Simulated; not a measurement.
# CoSi2 (Fm-3m): optical mode 4 T1u to A2u single part against strain, fitted and tested on a withheld row

The database entry behind the starting cell differs from later determinations by our own check (0.1 to 0.3 % short, probably kX units), so it need not match the best structure at ambient conditions.

System: CoSi2 (Fm-3m), 2 Si and 1 Co in the cell. From the study “CoSi2 (Fm-3m) under biaxial strain in the (111) plane”.

Method: DFT PBEsol, scalar-relativistic, plane waves, PAW; PAW set soft_1. Settings shared by all rows: cutoff 420 eV. These are harmonic frequencies at zero temperature: anharmonic shifts, linewidths and thermal expansion are left out. The runs are without spin polarisation, although the cell has an odd electron count. The PAW files were made for PBE; the program adapts parts of them to the functional of the run, but their partial waves stay those of PBE, an approximation that was not tested in this session. Only the zone centre was solved, so an instability at another wavevector cannot show here.

Optical modes are counted from below at rest and tracked from member to member by their patterns, and modes that stay within 0.3 cm⁻¹ of each other stand once; the edges not held and the atoms are relaxed in each cell; all runs use 16×16×16 k points and Methfessel-Paxton smearing of 0.2 eV.

The table, with one value held back:

| strain (%) | optical mode 4 T1u to A2u single part (cm⁻¹) |
| --- | --- |
| -4 | ? |
| -3 | 343.47 |
| -2 | 344.11 |
| -1 | 343.91 |
| 0 | 343.22 |
| 1 | 342.06 |
| 2 | 340.25 |
| 3 | 337.80 |
| 4 | 335.12 |

Choose a law, fit it, and give the withheld optical mode 4 T1u to A2u single part (strain = -4 %).

**Law.** A mode that keeps its pattern shifts smoothly with strain, linearly at first; a cubic holds the slope and its change. In symbols, ω = c0 + c1 x + c2 x² + c3 x³, x in %, with optical mode 4 T1u to A2u single part in cm⁻¹.

**Fit.** Least squares on 8 rows gives c0 = 343.27, c1 = -0.98437, c2 = -0.28714 and c3 = 0.0055556.

| strain (%) | computed | fit | computed − fit |
| --- | --- | --- | --- |
| -3 | 343.47 | 343.489 | -0.019 |
| -2 | 344.11 | 344.046 | 0.064 |
| -1 | 343.91 | 343.962 | -0.052 |
| 0 | 343.22 | 343.270 | -0.050 |
| 1 | 342.06 | 342.004 | 0.056 |
| 2 | 340.25 | 340.197 | 0.053 |
| 3 | 337.80 | 337.883 | -0.083 |
| 4 | 335.12 | 335.094 | 0.026 |

At zero strain the mode shifts by -0.984 cm⁻¹, or -0.287 %, for each percent of strain.

**Prediction.** At strain = -4 % the law predicts 342.258 cm⁻¹. The computed value is 340.96 cm⁻¹, 1.298 below the prediction (0.4 % of it). The row lies beyond the fitted rows, so this is an extrapolation. The miss is 24 times the rms residual of the fit, 0.054.

So the prediction fails: the law follows the fitted rows but not this one.

Measured cost of this study's runs, whether or not they are used above (PBEsol, CoSi2, 3 atoms, cutoff 420 eV), all on 4 threads of Intel Xeon at 2.50GHz (Skylake/Cascade Lake), shared host:

| run | k-mesh | runs | wall time |
| --- | --- | --- | --- |
| cell relaxation | 14×14×14 | 1 | 24 s |
| cell relaxation | 16×16×16 | 9 | 22 to 73 s each |
| DFPT phonons | 16×16×16 | 9 | 59 s to 2.8 min each |

[Hosts, paths, dates, database ids (printed as entryN), source tags and the programs' standing remarks are cut or masked in the printed files.]
